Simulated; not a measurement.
Consider CeO (Fm-3m), space group Fm-3m.

Symmetry: Fm-3m, No. 225, cubic system. The conventional cell has a = 5.110 Å, b = 5.110 Å, c = 5.110 Å, α = 90.00°, β = 90.00°, γ = 90.00°. Ce has 6 O at 2.56 Å nearest. Nearest to O lie 6 Ce at 2.56 Å. Farther neighbours and most contacts between anions are not listed.

```
Ce O
1.0
     0.00000    2.55522    2.55522
     2.55522    0.00000    2.55522
     2.55522    2.55522    0.00000
Ce O
1 1
Direct
  0.00000 0.00000 0.00000
  0.50000 0.50000 0.50000
```

Level of theory: DFT PBEsol, scalar-relativistic, plane waves, PAW, the trivalent lanthanide norm-conserving with 4f in the core; PAW set nc+soft_1. Settings: cutoff 653.073 eV, 8×8×8 k-mesh, Methfessel-Paxton occupations, smearing width 0.2 eV, 12×12×12 scattering mesh, 2×2×2 q-mesh, PAW set nc+soft 1. The files freeze the 4f shell of Ce into the core, so its moment is left out. The crystal may be a metal at this level alone. The resistivity is not converged: the component that moves most changes by 46 % between the two finest meshes at 300 K.

Phonon-limited, linearised Boltzmann equation on a 12x12x12 mesh.

Q: What does the calculation give for the resistivity against temperature?

Above the Debye range the phonon population grows as T, and so does the scattering: the resistivity is close to linear in T. The resistivity, along x is 16.5 μΩ cm at 300 K, going as T^1.1 above 200 K.

Table of resistivity, along x by temperature:

| temperature (K) | resistivity, along x (μΩ cm) |
| --- | --- |
| 20 | 0.00662 |
| 50 | 0.535 |
| 77 | 1.80 |
| 100 | 3.14 |
| 150 | 6.43 |
| 200 | 9.83 |
| 300 | 16.5 |
| 400 | 22.9 |
| 600 | 35.7 |
| 800 | 48.5 |

Run time: 18 s on 4 threads of AMD EPYC 9R14 (Zen 4), shared host (DFPT phonons and electron-phonon coupling, PBEsol, CeO, 2 atoms, k-mesh 8×8×8, cutoff 653.1 eV, q-mesh 2×2×2, dense mesh 12×12×12).

[Logs are printed without paths, hosts, clocks, repeated set-up lines and the standing remarks that a program may print on its own settings, such as how far it seeks lower states.]

[Hosts, paths, dates, database ids (printed as entryN), source tags and the programs' standing remarks are cut or masked in the printed files.]
